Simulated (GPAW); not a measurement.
# The (001) face of hcp Y (6-atom slab): surface electronic structure, part 3 of 3

Aim: the bands that angle-resolved photoemission would see on the (001) face of hcp Y (6-atom slab), and the vacuum level.

GPAW 26.7.0; DFT, PBEsol, PAW datasets of GPAW, plane waves, scalar-relativistic.

So far, work function, upper face (eV): step 3 (relaxation) 3.32.

### 4. Bands by layer

The main run: bands along the zone's path, each state's share in the top and middle regions, the DOS and the planar potential.

run.py reads:

```python
import json
import numpy as np
from ase import Atoms
from ase.parallel import paropen
from gpaw import GPAW, PW, FermiDirac, Mixer, MixerDif, setup_paths

setup_paths.insert(0, '.')
atoms = Atoms(['Y', 'Y', 'Y', 'Y', 'Y', 'Y'],
              cell=[[3.6474, 0.0, 0.0], [-1.8237, 3.158741, 0.0], [0.0, 0.0, 30.3265]],
              scaled_positions=[[0.333334, 0.666666, 0.727715], [0.666666, 0.333334, 0.638976], [0.333333, 0.666667, 0.547241], [0.666667, 0.333333, 0.452759], [0.333334, 0.666666, 0.361024], [0.666666, 0.333334, 0.272285]],
              pbc=(True, True, True))
params = dict(mode=PW(420),
              xc='PBEsol',
              kpts={'size': (12, 12, 1), 'gamma': True},
              occupations=FermiDirac(0.05),
              nbands=-12,
              maxiter=200,
              txt='gs.txt',
              mixer=Mixer(0.05, 8, 80))
atoms.calc = calc = GPAW(**params)
atoms.get_potential_energy()
ef = calc.get_fermi_level()
nk, ns = len(calc.get_ibz_k_points()), calc.get_number_of_spins()
out = dict(free=atoms.get_potential_energy(force_consistent=True), ef=ef, nel=calc.get_number_of_electrons(), cell=atoms.cell[:], frac=atoms.get_scaled_positions(wrap=False),
           eig=[[calc.get_eigenvalues(k, s) for k in range(nk)] for s in range(ns)], forces=atoms.get_forces(apply_constraint=False))
out['v'] = calc.get_electrostatic_potential().mean(axis=(0, 1))
out['site_potential'] = calc.get_atomic_electrostatic_potentials()
dos = calc.dos(shift_fermi_level=False)
e = ef + np.arange(-30, 12, 0.05)
out['e'], out['dos'] = e - ef, dos.raw_dos(e, width=0.15)
kpts = [[0.333333, 0.333333, 0.0], [0.316667, 0.316667, 0.0], [0.3, 0.3, 0.0], [0.283333, 0.283333, 0.0], ..., [0.35, 0.3, 0.0]]  # list cut here
bands = calc.fixed_density(kpts=kpts, symmetry='off', txt='bands.txt', convergence={'bands': -3})
out['band_e'] = [[bands.get_eigenvalues(k, s) for k in range(len(kpts))] for s in range(ns)]
bands.write('bands.gpw', mode='all')
with paropen('out.json', 'w') as f:
    json.dump(out, f, default=lambda a: a.tolist())
```

Command:

```sh
$ gpaw-setup -f PBEsol Y > setup.log
$ OMP_NUM_THREADS=1 mpirun -n 4 gpaw python run.py > run.log
```

Numbers of over 12 decimals in the logs are rounded to 6 here.

Log:

```text
__  _  _
 | _ |_)|_||  |
 |__||  | ||/\| - 26.7.0

units:  Angstrom and eV
cores:  4
OpenMP: True

Versions:

Paths:

Git-hashes:

OMP_NUM_THREADS: 1

Environment variables:
  GPAW_CPUPY:          False
  GPAW_DEBUG:          False
  GPAW_MPI_BACKEND:    cgpaw
  GPAW_MPI_OPTIONS:    None
  GPAW_NO_C_EXTENSION: False
  GPAW_NO_GPU_MPI:     False
  GPAW_TRACE:          False
  GPAW_USE_GPUS:       False

Input parameters:
  mode=PW(ecut=420.0),
  kpts=MonkhorstPack(size=(12, 12, 1), gamma=True),
  maxiter=200,
  mixer=Pulay(name='pulay', nmaxold=8, beta=0.05, weight=80, sigma=0.015, g_ss=None),
  nbands=-12,
  occupations=Occupations(name='fermi-dirac', width=0.05, fixmagmom=False),
  xc=XC(name='PBEsol')

Diagonalizing LCAO Hamiltonian
Converting LCAO to pw mode

        Y

           Y

        Y

           Y

        Y

           Y

Atoms  # Å, Bohr magnetons
|   | symbol |         x |        y |         z |    initial magnetic moments |
|---|--------|-----------|----------|-----------|-----------------------------|
| 0 |      Y |  0.000004 | 2.105825 | 22.069049 | ( 0.0000,  0.0000,  0.0000) |
| 1 |      Y |  1.823696 | 1.052916 | 19.377906 | ( 0.0000,  0.0000,  0.0000) |
| 2 |      Y | -0.000002 | 2.105828 | 16.595904 | ( 0.0000,  0.0000,  0.0000) |
| 3 |      Y |  1.823702 | 1.052913 | 13.730596 | ( 0.0000,  0.0000,  0.0000) |
| 4 |      Y |  0.000004 | 2.105825 | 10.948594 | ( 0.0000,  0.0000,  0.0000) |
| 5 |      Y |  1.823696 | 1.052916 |  8.257451 | ( 0.0000,  0.0000,  0.0000) |

Unit cell  # Å
| periodic |         x |        y |         z |   lengths |     angles |
|----------|-----------|----------|-----------|-----------|------------|
|      yes |  3.647400 | 0.000000 |  0.000000 |  3.647400 |  90.000000 |
|      yes | -1.823700 | 3.158741 |  0.000000 |  3.647400 |  90.000000 |
|      yes |  0.000000 | 0.000000 | 30.326500 | 30.326500 | 120.000000 |

Number of symmetries: 2
Symmetry operations  # r_c * U_cc + t_c -> r_c
|   | kind |            matrix            |
|---|------|------------------------------|
| 0 |  E   |  1, 0, 0,  0, 1, 0,  0, 0, 1 |
| 1 |  i   | -1, 0, 0,  0,-1, 0,  0, 0,-1 |

BZ-sampling:
  Number of BZ points: 144
  Number of IBZ points: 74

  Monkhorst-Pack size: [12, 12, 1]
  Monkhorst-Pack shift: [0.041667, 0.041667, 0.0]

K-points  # in reciprocal-cell coordinates
|     |                                coordinates |     weight |
|-----|--------------------------------------------|------------|
|   0 | ( -0.00000000,  -0.00000000,   0.00000000) | 0.00694444 |
|   1 | ( -0.00000000,   0.08333333,   0.00000000) | 0.01388889 |
|   2 | ( -0.00000000,   0.16666667,   0.00000000) | 0.01388889 |
|   3 | ( -0.00000000,   0.25000000,   0.00000000) | 0.01388889 |
|   4 | ( -0.00000000,   0.33333333,   0.00000000) | 0.01388889 |
|   5 | ( -0.00000000,   0.41666667,   0.00000000) | 0.01388889 |
|   6 | ( -0.00000000,   0.50000000,   0.00000000) | 0.00694444 |
|   7 | (  0.08333333,  -0.41666667,   0.00000000) | 0.01388889 |
|   8 | (  0.08333333,  -0.33333333,   0.00000000) | 0.01388889 |
|   9 | (  0.08333333,  -0.25000000,   0.00000000) | 0.01388889 |
| ... |                                            |            |
|  73 | (  0.50000000,   0.50000000,   0.00000000) | 0.00694444 |

Plane wave coefficients: 6906
Cutoff: 420.0 eV

Spin-components: 1 (collinear spins)
Bands:           45
Projectors:      36
Spin-degeneracy: 2
Datatype:        complex128

  Storage: CPU
  Wave functions: 358_308_000 bytes (89_577_000 per core)
  Projectors: 167_210_400 bytes (41_802_600 per core)

Parallelization:
  kpt:    4
  domain: 1
  band:   1

Density:
  Valence electrons: 66.0
  Components: 1
  Grid points: [ 18  18 144]
  Charge: 0.0  # |e|

Potential:
  Grid points: [ 18  18 144]

species:
  Y:
    name:    Yttrium
    Z:       39.0
    valence: 11
    core:    28
    charge:  0.0  # [|e|]
    compensation charges:
      type: gauss
      rc: 0.40  # [Å]
      lmax: 2
    cutoffs:
      filter: 2.39  # [Å]
      core: 1.70  # [Å]
    projectors
    | kind |    occ | energy [eV] | rcut [Å] |
    |------|--------|-------------|----------|
    |   4s |  2.000 |     -47.929 |    1.328 |
    |   5s |  2.000 |      -4.119 |    1.328 |
    |   4p |  6.000 |     -27.892 |    1.318 |
    |   5p |  0.000 |      -1.425 |    1.318 |
    |   4d |  1.000 |      -2.527 |    1.286 |
    |    d |        |      24.684 |    1.286 |

    Using partial waves for Y as LCAO basis

Reference energy: -552224.632334  # eV

eigensolver:
  PPCG
  Converge bands: occupied
  niter=2

density mixing:
  Pulay-Mixer
  Linear mixing parameters: 0.05
  Old densities: 8
  Fourier metric: weight=80, sigma=0.015

occupation numbers:
  Fermi-Dirac:
    width: 0.0500  # eV

poisson solver:
  ecut: 3360.0  # eV

xc functional:
  name: PBEsol with 2 nearest neighbor stencil

Initialization done in: 7.048 s

convergence criteria:
- Maximum [total energy] change in last 3 cyles: 0.0005 eV / valence electron
- Maximum integral of absolute [dens]ity change: 0.0001 electrons / valence electron
- Maximum integral of absolute [eigenst]ate change: 4e-08 eV^2 / valence electron
maximum number of iterations: 200

SCF iterations
|iter     |     time |      energy | eigst |  dens |
|---------|----------|-------------|-------|-------|
|iter:   1|       0s |  -30.616297 | -0.31 |       |
|iter:   2|       7s |  -30.661019 | -1.01 | -1.18 |
|iter:   3|      16s |  -29.428033 | -1.87 | -1.09 |
|iter:   4|      25s |  -29.066023 | -1.74 | -1.30 |
|iter:   5|      32s |  -29.152602 | -2.03 | -1.41 |
|iter:   6|      40s |  -28.779446 | -1.81 | -1.39 |
|iter:   7|      47s |  -29.005973 | -1.69 | -1.66 |
|iter:   8|      54s |  -28.780349 | -2.47 | -1.48 |
|iter:   9|      62s |  -28.753353 | -2.04 | -1.73 |
|iter:  10|      69s |  -28.716987 | -3.09 | -1.86 |
|iter:  11|      78s |  -28.725000 | -3.66 | -2.08 |
|iter:  12|      87s |  -28.723095c| -3.83 | -2.35 |
|iter:  13|      94s |  -28.723218c| -5.12 | -2.76 |
|iter:  14|     102s |  -28.722741c| -4.55 | -2.78 |
|iter:  15|     109s |  -28.722806c| -5.71 | -3.10 |
|iter:  16|     118s |  -28.722794c| -6.45 | -3.20 |
|iter:  17|     125s |  -28.722964c| -5.62 | -3.23 |
|iter:  18|     132s |  -28.722848c| -6.16 | -3.56 |
|iter:  19|     141s |  -28.722879c| -6.74 | -3.73 |
|iter:  20|     145s |  -28.722876c| -7.81c| -4.03c|

Converged in 20 steps
SCF loop duration: 152.382 s (7.619 s/step)
Energy contributions relative to reference atoms: (reference = -552224.632334)

Energy contributions:
  Kinetic:          -3.111496
  Coulomb:           7.297893
  Zero:             -1.100628
  External:          0.000000
  Xc:              -31.749815
  Entropy:          -0.117660
  Spinorbit:         0.000000
  ----------------------------
  Free energy:     -28.781706
  Extrapolated:    -28.722876

dipole moment: (0.000001, 0.000002, 0.000021)  # |e|*Ang

Fermi level: 2.213
Eigenvalues  # (at kpt = [-0.000, -0.000, 0.000])
| band index |      eig [eV] | occ [0-2] |
|------------|---------------|-----------|
|          0 |       -40.750 |     2.000 |
|        ... |               |           |
|         22 |       -19.924 |     2.000 |
|         23 |       -19.924 |     2.000 |
|         24 |        -2.329 |     2.000 |
|         25 |        -1.948 |     2.000 |
|         26 |        -1.403 |     2.000 |
|         27 |        -0.727 |     2.000 |
|         28 |        -0.050 |     2.000 |
|         29 |         0.282 |     2.000 |
|         30 |         2.348 |     0.126 |
|         31 |         2.370 |     0.083 |
|         32 |         3.091 |     0.000 |
|         33 |         3.219 |     0.000 |
|         34 |         3.539 |     0.000 |
|         35 |         3.681 |     0.000 |
|         36 |         3.682 |     0.000 |
|         37 |         3.728 |     0.000 |
|        ... |               |           |
|         44 |         4.167 |     0.000 |

No gap
No difference between direct/indirect transitions

Forces  # eV/Ang
|        x |        y |        z |
|----------|----------|----------|
| -0.00001 |  0.00000 |  0.02098 |  # Y    0
|  0.00001 | -0.00000 | -0.01731 |  # Y    1
|  0.00000 | -0.00000 | -0.16441 |  # Y    2
| -0.00000 |  0.00000 |  0.16441 |  # Y    3
| -0.00001 |  0.00000 |  0.01731 |  # Y    4
|  0.00001 | -0.00000 | -0.02098 |  # Y    5

Force computation time: 0.725  # s
```

Elapsed: 4.5 min, on 4 MPI ranks of Intel Xeon Platinum 8488C (Sapphire Rapids), shared host; 18 min of CPU time.

This step gave:

- Fermi energy: 2.213 eV
- work function, upper face: 3.326 eV
- work function, lower face: 3.326 eV
- DOS at the Fermi level: 14.19 states/eV/cell

A(k,E), total over k along the path and E. Zero: Fermi level.

Values in eV⁻¹, 12 rows by 16 columns, each cell a mean:
```
6.7 5.3 3.4 2.9 4.9 4.5 3.1 3.6 5.2 4.0 2.5 2.7 2.8 4.1 6.5 6.8
6.1 7.2 7.4 7.1 4.5 2.6 2.5 2.5 3.4 5.5 6.1 4.7 4.3 4.5 5.3 5.9
9.3 6.3 4.2 2.6 0.7 0.3 0.2 0.2 0.4 1.3 3.0 3.4 2.9 3.5 6.4 9.4
0.7 2.9 2.6 1.8 2.1 1.2 0.5 0.8 1.8 2.1 2.4 4.1 6.1 5.9 3.2 0.7
0.2 0.3 2.2 2.0 1.5 1.7 2.2 1.9 1.6 1.7 2.5 2.5 1.2 0.6 0.2 0.2
0.1 0.1 0.3 2.0 1.8 1.5 1.4 1.4 1.6 2.1 1.4 0.2 0.1 0.1 0.1 0.1
0.0 0.1 0.1 0.4 1.9 1.9 1.6 1.8 2.1 1.2 0.1 0.1 0.1 0.1 0.1 0.0
0.0 0.0 0.0 0.1 0.3 1.5 2.1 1.8 0.8 0.1 0.1 0.0 0.0 0.0 0.0 0.0
0.0 0.0 0.0 0.0 0.1 0.1 0.2 0.1 0.1 0.0 0.0 0.0 0.0 0.0 0.0 0.0
0.0 0.0 0.0 0.0 0.0 0.0 0.1 0.0 0.0 0.0 0.0 0.0 0.0 0.0 0.0 0.0
0.0 0.0 0.0 0.0 0.0 0.0 0.0 0.0 0.0 0.0 0.0 0.0 0.0 0.0 0.0 0.0
0.0 0.0 0.0 0.0 0.0 0.0 0.0 0.0 0.0 0.0 0.0 0.0 0.0 0.0 0.0 0.0
```
Columns: k along the path (Å⁻¹) from 0 to 2.72; rows upwards: E (eV) from -7.7 to 1.08.

A(k,E), top over k along the path and E. Zero: Fermi level.

Ten even steps from '0' (0.00 eV⁻¹) to '9' (2.98 eV⁻¹), each cell a mean:
```
344221113321112331110011122343
973111243211111234334455556789
346555555455555455433211112333
234665311000000001233322222222
542222100000000000011111112345
012211110000000000111211234310
000111111000000011011244431000
000011110100000101112211100000
000001111001110011111000000000
000000111111011101110000000000
000000011100110111100000000000
000000001111111110000000000000
000000000111111100000000000000
000000000001110000000000000000
000000000000000000000000000000
000000000000000000000000000000
000000000000000000000000000000
000000000000000000000000000000
000000000000000000000000000000
000000000000000000000000000000
000000000000000000000000000000
000000000000000000000000000000
```
Columns: k along the path (Å⁻¹) from 0 to 2.72; rows upwards: E (eV) from -7.7 to 1.08.

A(k,E), middle over k along the path and E. Zero: Fermi level.

Values in eV⁻¹, 12 rows by 16 columns, each cell a mean:
```
0.74 0.85 0.63 0.46 0.77 0.84 0.71 0.75 0.88 0.61 0.37 0.22 0.18 0.41 0.87 0.74
0.83 0.95 0.98 0.96 0.53 0.14 0.07 0.09 0.31 0.75 0.88 0.79 0.81 0.79 0.80 0.79
1.79 1.07 0.70 0.46 0.12 0.03 0.02 0.03 0.05 0.24 0.53 0.59 0.51 0.66 1.14 1.84
0.12 0.56 0.39 0.22 0.37 0.25 0.10 0.17 0.35 0.34 0.32 0.56 0.90 0.92 0.60 0.13
0.03 0.06 0.40 0.31 0.16 0.25 0.36 0.31 0.19 0.22 0.41 0.51 0.27 0.12 0.04 0.03
0.01 0.02 0.07 0.35 0.29 0.20 0.15 0.16 0.26 0.32 0.29 0.04 0.03 0.02 0.02 0.01
0.01 0.01 0.01 0.09 0.33 0.25 0.28 0.28 0.27 0.25 0.03 0.01 0.01 0.01 0.01 0.01
0.01 0.01 0.01 0.01 0.07 0.31 0.34 0.34 0.19 0.02 0.01 0.01 0.01 0.01 0.01 0.01
0.00 0.00 0.00 0.01 0.01 0.02 0.04 0.03 0.01 0.01 0.01 0.00 0.00 0.00 0.00 0.00
0.00 0.00 0.00 0.00 0.01 0.01 0.01 0.01 0.01 0.00 0.00 0.00 0.00 0.00 0.00 0.00
0.00 0.00 0.00 0.00 0.00 0.00 0.00 0.00 0.00 0.00 0.00 0.00 0.00 0.00 0.00 0.00
0.00 0.00 0.00 0.00 0.00 0.00 0.00 0.00 0.00 0.00 0.00 0.00 0.00 0.00 0.00 0.00
```
Columns: k along the path (Å⁻¹) from 0 to 2.72; rows upwards: E (eV) from -7.7 to 1.08.

Peaks of A(k,E) at the labelled points: for each region the eleven nearest the zero at most, each over 6 % of that point's highest, and the highest may be left out; weight and spread sum the levels within three half widths or 0.3 eV, so near peaks share levels. Peaks of the spectral function, the first 40 of 53 rows:

| point | weight on | E (eV) | A (1/eV) | weight near the peak | rms spread of levels (eV) |
| --- | --- | --- | --- | --- | --- |
| K | total | -0.66 | 15.31 | 9 | 0.112 |
| K | total | -0.5 | 16.88 | 9 | 0.112 |
| K | total | -0.06 | 8.176 | 2 | 0 |
| K | total | 0.5 | 10.47 | 6 | 0.146 |
| K | total | 0.74 | 8.566 | 5 | 0.178 |
| K | total | 1 | 4.681 | 3 | 0.12 |
| K | top | -0.68 | 2.338 | 1.011 | 0.092 |
| K | top | -0.06 | 1.213 | 0.284 | 0 |
| K | top | 0.52 | 4.132 | 2.03 | 0.127 |
| K | top | 0.74 | 2.226 | 1.581 | 0.16 |
| K | middle | -0.48 | 4.073 | 1.909 | 0.109 |
| K | middle | -0.08 | 0.865 | 0.162 | 0 |
| K | middle | 0.4 | 0.612 | 0.136 | 0.024 |
| K | middle | 0.76 | 1.172 | 0.541 | 0.129 |
| K | middle | 1 | 0.886 | 0.537 | 0.126 |
| Γ | total | -4.54 | 3.462 | 1 | 0 |
| Γ | total | -4.16 | 3.541 | 1 | 0 |
| Γ | total | -3.62 | 3.433 | 1 | 0 |
| Γ | total | -2.94 | 3.407 | 1 | 0 |
| Γ | total | -2.26 | 3.584 | 1 | 0 |
| Γ | total | -1.94 | 3.534 | 1 | 0 |
| Γ | total | 0.14 | 6.522 | 2 | 0.011 |
| Γ | total | 0.98 | 5.57 | 2 | 0.064 |
| Γ | top | -4.54 | 0.294 | 0.072 | 0 |
| Γ | top | -4.16 | 0.749 | 0.218 | 0 |
| Γ | top | -3.62 | 0.957 | 0.286 | 0 |
| Γ | top | -2.94 | 0.791 | 0.235 | 0 |
| Γ | top | -2.26 | 0.542 | 0.155 | 0 |
| Γ | top | 0.14 | 2.918 | 0.919 | 0.011 |
| Γ | top | 1.02 | 0.653 | 0.135 | 0.053 |
| Γ | middle | -4.54 | 0.899 | 0.277 | 0 |
| Γ | middle | -3.62 | 0.734 | 0.223 | 0 |
| Γ | middle | -2.94 | 0.332 | 0.093 | 0 |
| Γ | middle | -2.26 | 0.47 | 0.123 | 0 |
| Γ | middle | -1.94 | 0.792 | 0.236 | 0 |
| Γ | middle | 0.88 | 1.572 | 0.577 | 0.059 |
| M | total | -1.74 | 7.686 | 4 | 0.123 |
| M | total | -1.5 | 7.139 | 6 | 0.201 |
| M | total | -1.32 | 6.781 | 4 | 0.134 |
| M | total | -0.62 | 4.316 | 2 | 0.124 |

The planar mean, electrostatic potential oscillates, so the rows of the table below give means over windows of 2.79 Å about each position, cut where the curve ends. Its maxima inside the range that stand out by 2 % of the span (Å: eV): 9.6: 0.390, 12.3: 0.565, 15.2: 0.903, 18.0: 0.565, 20.7: 0.390. Its minima: 8.2: -17.5, 11.0: -17.0, 13.7: -17.2, 16.6: -17.2, 19.4: -17.0, 22.1: -17.5.

From the Fermi level. Planar mean, electrostatic potential against z; means over each step:

| z (Å) | planar mean, electrostatic potential (eV) |
| --- | --- |
| 1.40 | 3.33 |
| 4.19 | 3.29 |
| 6.98 | -3.13 |
| 9.77 | -7.04 |
| 12.56 | -6.54 |
| 15.35 | -6.03 |
| 18.14 | -6.50 |
| 20.93 | -7.10 |
| 23.72 | -0.531 |
| 26.51 | 3.31 |
| 29.30 | 3.33 |

The DOS has structure finer than the step of the table below, so its rows give means over 1 eV, whole bins alone (the curve runs from -24 to 0.7 eV). Peaks (eV: height): -22.3: 42.3, 0.1: 14.4.

DOS against E, zero at the Fermi level; means over each step:

| E (eV) | DOS (states/eV/cell) |
| --- | --- |
| -23 | 21.1 |
| -22 | 14.9 |
| -21 | 0 |
| -20 | 0 |
| -19 | 0 |
| -18 | 0 |
| -17 | 0 |
| -16 | 0 |
| -15 | 0 |
| -14 | 0 |
| -13 | 0 |
| -12 | 0 |
| -11 | 0 |
| -10 | 0 |
| -9 | 0 |
| -8 | 0 |
| -7 | 0 |
| -6 | 0 |
| -5 | 0.0240 |
| -4 | 0.679 |
| -3 | 1.55 |
| -2 | 3.87 |
| -1 | 6.37 |
| 0 | 11.4 |

Electrostatic potential energy averaged over the atom's compensation charge by atom:

| atom | electrostatic potential energy averaged over the atom's compensation charge (eV) |
| --- | --- |
| Y1 | -93.6 |
| Y2 | -92.9 |
| Y3 | -93.1 |
| Y4 | -93.1 |
| Y5 | -92.9 |
| Y6 | -93.6 |

States with weight above 0.08 nearest the zero at K of the zone, within the window kept, -4.5 to 1.1 eV (levels that the program groups as degenerate share a row):

| E (eV) | weight, total | weight, top | weight, middle |
| --- | --- | --- | --- |
| -0.71 | 1.00 | 0.14 | 0.18 |
| -0.69 | 2.00 | 0.33 | 0.29 |
| -0.64 | 1.00 | 0.24 | 0.01 |
| -0.52 | 2.00 | 0.12 | 0.64 |
| -0.50 | 1.00 | 0.13 | 0.09 |
| -0.42 | 1.00 | 0.01 | 0.63 |
| -0.42 | 1.00 | 0.04 | 0.06 |
| -0.06 | 2.00 | 0.28 | 0.16 |
| 0.40 | 2.00 | 0.62 | 0.13 |
| 0.53 | 2.00 | 0.96 | 0.01 |

States with weight above 0.08 nearest the zero at Γ of the zone, within the window kept, -4.5 to 1.1 eV (levels that the program groups as degenerate share a row):

| E (eV) | weight, total | weight, top | weight, middle |
| --- | --- | --- | --- |
| -4.54 | 1.00 | 0.07 | 0.28 |
| -4.16 | 1.00 | 0.22 | 0.02 |
| -3.62 | 1.00 | 0.29 | 0.22 |
| -2.94 | 1.00 | 0.23 | 0.09 |
| -2.26 | 1.00 | 0.15 | 0.12 |
| -1.93 | 1.00 | 0.06 | 0.24 |
| 0.14 | 1.00 | 0.45 | 0.01 |
| 0.16 | 1.00 | 0.47 | 0.00 |
| 0.88 | 1.00 | 0.03 | 0.40 |
| 1.01 | 1.00 | 0.10 | 0.18 |

States with weight above 0.08 nearest the zero at M of the zone, within the window kept, -4.5 to 1.1 eV (levels that the program groups as degenerate share a row):

| E (eV) | weight, total | weight, top | weight, middle |
| --- | --- | --- | --- |
| -1.47 | 1.00 | 0.32 | 0.04 |
| -1.32 | 1.00 | 0.25 | 0.07 |
| -1.22 | 1.00 | 0.05 | 0.27 |
| -0.63 | 1.00 | 0.20 | 0.26 |
| -0.38 | 1.00 | 0.27 | 0.04 |
| -0.17 | 1.00 | 0.06 | 0.13 |
| -0.07 | 1.00 | 0.10 | 0.40 |
| -0.03 | 1.00 | 0.04 | 0.12 |
| 0.61 | 1.00 | 0.43 | 0.02 |
| 0.61 | 1.00 | 0.43 | 0.02 |

The largest force component on a free atom is 0.021 eV/Å, so the atoms are at rest for these settings too.

### 5. Results

| Quantity | Value |
| --- | --- |
| work function | 3.33 eV |
| states held at the top | 0.14 eV at Γ (45 % on each face); 0.16 eV at Γ (47 % on each face); 0.53 eV at K (48 % on each face); 0.61 eV at M (43 % on each face) |

The Fermi level of the (001) face of hcp Y (6-atom slab) lies 3.33 eV below the vacuum. 5 levels of weight over 0.3 between −3.0 and 1.1 eV at the labelled points keep to the outer layers (over 36 % in the top region, under 6 % in the middle), as surface states do (in so thin a slab a quantum-well level with a node in the middle can look the same); of these the nearest to the zero is at 0.14 eV (Γ), an empty state that only inverse or two-photon photoemission would see. Small or evenly spaced maxima in the DOS and spectra can be ripples of the k-mesh or the slab's few quantum-well levels. The slab's own atoms span 13.8 Å, so bulk bands appear as a few quantum-well levels, and states of the two faces can mix.

[Logs are printed without paths, hosts, clocks, repeated set-up lines and the standing remarks that a program may print on its own settings, such as how far it seeks lower states.]

[Hosts, paths, dates, database ids (printed as entryN), source tags and the programs' standing remarks are cut or masked in the printed files.]

[Maps of the electrostatic potential energy from the unnamed code leave out the sawtooth potential of an applied field or a dipole correction, so their vacuum need not be flat; work functions include it.]
